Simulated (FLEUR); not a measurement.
# SrMn2P2: which magnetic order is lowest

A self-consistent run ends on one state, which hangs on the start. Several orders of SrMn2P2 are started in FLEUR and their energies compared.

Calculated with FLEUR MaX-R8.1; PBEsol; all-electron FLAPW, Dirac cores, scalar-relativistic bands.

## Step 1: The starting structure

Symmetry: P-3m1, No. 164, trigonal system. Conventional cell: a = 3.852 Å, b = 3.852 Å, c = 7.126 Å, α = 90.00°, β = 90.00°, γ = 120.00°. Nearest to Sr lie 6 P at 3.06 Å. Nearest to Mn lie 4 P at 2.27 to 2.32 Å. Nearest to P lie 4 Mn at 2.27 to 2.32 Å and 3 Sr at 3.06 Å. Farther neighbours are not listed.

As a file:

```xyz
5
Lattice="3.8517 0.0000 0.0000 -1.9259 3.3357 0.0000 0.0000 0.0000 7.1257" Properties=species:S:1:pos:R:3 pbc="T T T"
Sr    0.0000    0.0000    0.0000
Mn    1.9259    1.1119    2.7632
Mn    0.0000    2.2238    4.3626
P     1.9259    1.1119    5.0304
P     0.0000    2.2238    2.0954
```

The cell comes from a database of computed structures and need not be the stable phase.

## Step 2: Order 1, typed as ferro ++

The parallel start comes first: it shows whether parallel moments hold.

inpgen writes inp.xml from crystal.txt; cutoffs, mixing, functional, smearing and local orbitals are then set in the file. The k list default-1 (kpts.xml, not shown) is a Γ-centred 8×8×4 mesh; where the ranks do not divide the number of points, some are split in two of half the weight.

Input file inp.xml:

```
<?xml version="1.0" encoding="UTF-8" standalone="no"?>
<fleurInput fleurInputVersion="0.39">
   <comment>
      SrMn2P2
   </comment>
   <calculationSetup>
      <cutoffs Kmax="4.4" Gmax="13.2" GmaxXC="13.2" numbands="0"/>
      <scfLoop itmax="90" minDistance="0.00002" maxIterBroyd="15" imix="Anderson" alpha="0.05" precondParam="0.0" spinf="2.0" sdNocoIR="T"/>
      <coreElectrons ctail="T" frcor="F" kcrel="0" coretail_lmax="0"/>
      <xcFunctional name="PBEs" relativisticCorrections="F"/>
      <magnetism jspins="2"/>
      <soc l_soc="F" theta="0.0" phi="0.0" spav="F"/>
      <expertModes spex="0" secvar="F"/>
      <geometryOptimization l_f="F" forcealpha="1.0" forcemix="BFGS" epsdisp="0.00001" epsforce="0.00001"/>
      <ldaU l_linMix="F" mixParam="0.05" spinf="1.0"/>
   </calculationSetup>
   <cell>
      <bzIntegration valenceElectrons="50.0" mode="hist" fermiSmearingEnergy="0.00110248">
         <kPointListSelection listName="default-1"/>
         <xi:include xmlns:xi="http://www.w3.org/2001/XInclude" href="kpts.xml"> </xi:include>
      </bzIntegration>
      <xi:include xmlns:xi="http://www.w3.org/2001/XInclude" href="sym.xml"> </xi:include>
      <bulkLattice scale="1.0">
         <bravaisMatrix>
            <row-1>    7.2787079598246507     0.0000000000000000     0.0000000000000000</row-1>
            <row-2>   -3.6393539799028765     6.3035459999352748     0.0000000000000000</row-2>
            <row-3>    0.0000000000000000     0.0000000000000000    13.4657102631900738</row-3>
         </bravaisMatrix>
      </bulkLattice>
   </cell>
   <atomSpecies>
      <species name="Strontium (Sr)" element="Sr" atomicNumber="38">
         <mtSphere radius="2.8" gridPoints="925" logIncrement="0.014"/>
         <atomicCutoffs lmax="10" lnonsphr="8"/>
         <electronConfig flipSpins="F">
            <coreConfig>(1s1/2) (2s1/2) (2p1/2) (2p3/2) (3s1/2) (3p1/2) (3p3/2) (3d3/2) (3d5/2)</coreConfig>
            <valenceConfig>(4s1/2) (4p1/2) (4p3/2) (5s1/2)</valenceConfig>
         </electronConfig>
         <energyParameters s="5" p="5" d="4" f="4"/>
         <lo type="SCLO" l="0" n="4" eDeriv="0"/>
         <lo type="SCLO" l="1" n="4" eDeriv="0"/>
      </species>
      <species name="Manganese 3.500" element="Mn" atomicNumber="25">
         <mtSphere radius="2.53" gridPoints="837" logIncrement="0.015"/>
         <atomicCutoffs lmax="10" lnonsphr="8"/>
         <electronConfig flipSpins="F">
            <coreConfig>(1s1/2) (2s1/2) (2p1/2) (2p3/2)</coreConfig>
            <valenceConfig>(3s1/2) (3p1/2) (3p3/2) (4s1/2) (3d3/2) (3d5/2)</valenceConfig>
            <stateOccupation state="(3d3/2)" spinUp="1.25" spinDown="0.75"/>
            <stateOccupation state="(3d5/2)" spinUp="3.0" spinDown="0.0"/>
         </electronConfig>
         <energyParameters s="4" p="4" d="3" f="4"/>
         <lo type="SCLO" l="0" n="3" eDeriv="0"/>
         <lo type="SCLO" l="1" n="3" eDeriv="0"/>
      </species>
      <species name="Phosphorous (P)" element="P" atomicNumber="15">
         <mtSphere radius="1.65" gridPoints="547" logIncrement="0.021"/>
         <atomicCutoffs lmax="6" lnonsphr="4"/>
         <electronConfig flipSpins="F">
            <coreConfig>(1s1/2) (2s1/2) (2p1/2) (2p3/2)</coreConfig>
            <valenceConfig>(3s1/2) (3p1/2) (3p3/2)</valenceConfig>
            <stateOccupation state="(3p1/2)" spinUp="0.500000" spinDown="0.500000"/>
            <stateOccupation state="(3p3/2)" spinUp="1.000000" spinDown="1.000000"/>
         </electronConfig>
         <energyParameters s="3" p="3" d="3" f="4"/>
      </species>
   </atomSpecies>
   <atomGroups>
      <atomGroup species="Strontium (Sr)">
         <relPos label="                   1">.0000000000 .0000000000 .0000000000</relPos>
         <force calculate="T" relaxXYZ="TTT"/>
      </atomGroup>
      <atomGroup species="Manganese 3.500">
         <relPos label="                   2">-1.000/3.000 1.000/3.000 .3877740000</relPos>
         <relPos label="                   3">1.000/3.000 -1.000/3.000 -.3877740000</relPos>
         <force calculate="T" relaxXYZ="TTT"/>
      </atomGroup>
      <atomGroup species="Phosphorous (P)">
         <relPos label="                   4">-1.000/3.000 1.000/3.000 -.2940590000</relPos>
         <relPos label="                   5">1.000/3.000 -1.000/3.000 .2940590000</relPos>
         <force calculate="T" relaxXYZ="TTT"/>
      </atomGroup>
   </atomGroups>
   <output dos="F" band="F" slice="F">
      <bandDOS minEnergy="-.5*Htr" maxEnergy="0.5*Htr" sigma="0.015" storeEVData="T"/>
      <plotting iplot="0" polar="F">
         <plot TwoD="T" vec1="  1.0  0.0  0.0" vec2="  0.0  1.0  0.0" vec3="  0.0  0.0  1.0" zero="  0.0  0.0  0.0" file="plot"/>
      </plotting>
      <moessbauerParams electricFieldGradient="F" isomerShift="F" coreHyperfine="F" valenceHyperfine="F"/>
   </output>
</fleurInput>
```

Input file crystal.txt:

```
SrMn2P2
&input film=F cartesian=F /
3.85172637721  0.00000000000  0.00000000000
-1.92586318860  3.33569289109  0.00000000000
0.00000000000  0.00000000000  7.12574700000
1.8897261246
1.0 1.0 1.0

5
38 0.00000000000  0.00000000000  0.00000000000
25 0.66666666667  0.33333333333  0.38777400000 : 3.500
25 0.33333333333  0.66666666667  0.61222600000 : 3.500
15 0.66666666667  0.33333333333  0.70594100000
15 0.33333333333  0.66666666667  0.29405900000

&kpt div1=8 div2=8 div3=4 gamma=T /
```

Launch:

```sh
$ OMP_NUM_THREADS=1 inpgen -f crystal.txt > inpgen.log  # inp.xml is then edited as shown
$ OMP_NUM_THREADS=1 mpirun -n 4 fleur_MPI > fleur.log
```

Output:

```text
Welcome to FLEUR        (www.flapw.de)
      MaX-Release 8.1          (www.max-centre.eu)

 ========== k-point set info ==========
 Selected k-point list: default-1
 k-point list type: mesh
 0 x 0 x 0
 Number of k points: 36

 ------------Calculation Setup---------------------------
 Number of MPI-tasks      :            4
 Number of PE/node        :            4
 Number of OMP-threads    :            1
 k-points in parallel     :            4
 pe's per k-point         :            1
 No of k-point loops      :            9
 Eigenvalue solver        :       lapack
 Number of basis functions:          930
 Approximate size of matrices (H+S) per k-point:         0.013 GB
 --------------------------------------------------------
 Iteration:     1   Distance:      13.34996265 me/bohr^3
 Iteration:     2   Distance:      12.58118680 me/bohr^3
 Iteration:     3   Distance:      10.65452632 me/bohr^3
 Iteration:     4   Distance:       6.39454441 me/bohr^3
 Iteration:     5   Distance:       5.01162515 me/bohr^3
 Iteration:     6   Distance:       5.60597974 me/bohr^3
 Iteration:     7   Distance:       3.69575425 me/bohr^3
 Iteration:     8   Distance:       2.87666282 me/bohr^3
 Iteration:     9   Distance:       1.49270651 me/bohr^3
 Iteration:    10   Distance:       2.04722644 me/bohr^3
 Iteration:    11   Distance:       0.62083648 me/bohr^3
 Iteration:    12   Distance:       0.92621425 me/bohr^3
 Iteration:    13   Distance:       0.26109287 me/bohr^3
 Iteration:    14   Distance:       0.11080292 me/bohr^3
 Iteration:    15   Distance:       0.09966615 me/bohr^3
 Iteration:    16   Distance:       0.09333088 me/bohr^3
 Iteration:    17   Distance:       0.08235154 me/bohr^3
 Iteration:    18   Distance:       0.02482445 me/bohr^3
 Iteration:    19   Distance:       0.00970264 me/bohr^3
 Iteration:    20   Distance:       0.00721205 me/bohr^3
 Iteration:    21   Distance:       0.00463753 me/bohr^3
 Iteration:    22   Distance:       0.00176735 me/bohr^3
 Iteration:    23   Distance:       0.00105053 me/bohr^3
 Iteration:    24   Distance:       0.00097794 me/bohr^3
 Iteration:    25   Distance:       0.00042685 me/bohr^3
 Iteration:    26   Distance:       0.00019147 me/bohr^3
 Iteration:    27   Distance:       0.00018710 me/bohr^3
 Iteration:    28   Distance:       0.00005782 me/bohr^3
 Iteration:    29   Distance:       0.00001929 me/bohr^3

 ********************************************************************
 Run finished successfully
 Stop message:
   all done
 ********************************************************************

--- out.xml (last complete iteration) ---
<iteration numberForCurrentRun="   29" overallNumber="   29">
         [... left out ...]
         <bandgap value="0.0037437675" units="eV"/>
         <sumValenceSingleParticleEnergies value="-27.3841918448" units="Htr"/>
         <FermiEnergy value="0.3005318224" units="Htr"/>
         <valenceDensity>
            <mtCharges spin="1">
               <mtCharge atomType="1" total="4.1824869" s="1.0402592" p="2.9383395" d="0.1906490" f="0.0110514"/>
               <mtCharge atomType="2" total="8.3030052" s="1.2334758" p="3.2831877" d="3.7535516" f="0.0244117"/>
               <mtCharge atomType="3" total="0.8303281" s="0.3537563" p="0.4509409" d="0.0241119" f="0.0013388"/>
            </mtCharges>
            <mtCharges spin="2">
               <mtCharge atomType="1" total="4.1799743" s="1.0421934" p="2.9403565" d="0.1839740" f="0.0112533"/>
               <mtCharge atomType="2" total="6.1989108" s="1.2126726" p="3.2646639" d="1.6881779" f="0.0252522"/>
               <mtCharge atomType="3" total="0.8875295" s="0.3576746" p="0.5108524" d="0.0182154" f="0.0006942"/>
            </mtCharges>
            <spinDependentCharge spin="1" total="27.0396355" interstitial="4.5904818" mtSpheres="22.4491537"/>
            <spinDependentCharge spin="2" total="22.9603645" interstitial="4.6075096" mtSpheres="18.3528549"/>
            <totalCharge value="50.0000000000"/>
         </valenceDensity>
         [... left out ...]
         <allElectronCharges>
            <spinDependentCharge spin="1" total="61.0396355" interstitial="4.5978912" mtSpheres="56.4417443"/>
            <spinDependentCharge spin="2" total="56.9603645" interstitial="4.6149504" mtSpheres="52.3454141"/>
            <totalCharge value="117.9999999721"/>
         </allElectronCharges>
         <magneticMomentsInMTSpheres units="muBohr">
            <globalMagMoment atomType="1" vec="0.00000   0.00000   0.00251"/>
            <localMagMoment atomType="1" vec="0.00000   0.00000   0.00251"/>
            <globalMagMoment atomType="2" vec="0.00000   0.00000   2.10409"/>
            <localMagMoment atomType="2" vec="0.00000   0.00000   2.10409"/>
            <globalMagMoment atomType="3" vec="0.00000   0.00000  -0.05719"/>
            <localMagMoment atomType="3" vec="0.00000   0.00000  -0.05719"/>
         </magneticMomentsInMTSpheres>
         <moessbauerParams unitsHFF="kG" unitsIS="e/bohr^3" unitsEFG="Htr/bohr^2">
         </moessbauerParams>
         <totalEnergy value="    -6176.2128728812" units="Htr">
            <sumOfEigenvalues value="    -3587.0497372736">
               <coreElectrons value="-3559.6655454288"/>
               <valenceElectrons value="-27.3841918448"/>
            </sumOfEigenvalues>
            <densityCoulombPotentialIntegral value="-9560.5471382586"/>
            <densityEffectivePotentialIntegral value="-9889.3603286420"/>
            <chargeDenXCDenIntegral value="-250.9848359775"/>
            <FockExchangeEnergyValence value="0.0000000000"/>
            <FockExchangeEnergyCore value="0.0000000000"/>
            <atomTypeDependentContributions atomType="1">
               <electronNucleiInteractionDifferentMTs value="3829.1570040655"/>
               <MadelungTerm value="-16.1878461207"/>
            </atomTypeDependentContributions>
            <atomTypeDependentContributions atomType="2">
               <electronNucleiInteractionDifferentMTs value="2767.3644247536"/>
               <MadelungTerm value="-11.9868547715"/>
            </atomTypeDependentContributions>
            <atomTypeDependentContributions atomType="3">
               <electronNucleiInteractionDifferentMTs value="794.9887176069"/>
               <MadelungTerm value="-27.5802118246"/>
            </atomTypeDependentContributions>
            <tkbTimesEntropy value="0.0003873370"/>
            <freeEnergy value="-6176.2132602183"/>
            <extrapolationTo0K value="-6176.2130665497"/>
         </totalEnergy>
         <densityConvergence units="me/bohr^3">
            <chargeDensity spin="1" distance="0.0000125318"/>
            <chargeDensity spin="2" distance="0.0000081357"/>
            <overallChargeDensity distance="0.0000086212"/>
            <spinDensity distance="0.0000192910"/>
         </densityConvergence>
      </iteration>
```

The job ended after 2.6 min (4 MPI ranks of Intel Xeon Platinum 8488C (Sapphire Rapids), shared host; peak memory 0.48 GiB; 10 min of CPU time).

Spin moment in the muffin-tin sphere by atom:

| atom | spin moment in the muffin-tin sphere (μB) |
| --- | --- |
| Sr1 | 0.00 |
| Mn2 | 2.10 |
| Mn3 | 2.10 |
| P4 | -0.06 |
| P5 | -0.06 |

Read from the output:

```yaml
free_energy: -168063.3246 eV
program_s_band_gap_on_this_mesh_in_a_metal_only_a_level_spacing: 0.003744 eV
magnetization: 4.079 μB
final_state: ferromagnetic, with opposed induced moments
```

After 29 cycles the largest moment stands at 2.10 μB.

[end of part 1 of 2]

[Logs and program files are shortened in this print: banners, set-up blocks, solver, clock and traceback lines can be left out without a mark of their own.]

[Logs are printed without paths, hosts, clocks, repeated set-up lines and the standing remarks that a program may print on its own settings, such as how far it seeks lower states.]

[Hosts, paths, dates, database ids (printed as entryN), source tags and the programs' standing remarks are cut or masked in the printed files.]

[Where a cell is said to come from a database of computed structures, the database is the Materials Project.]
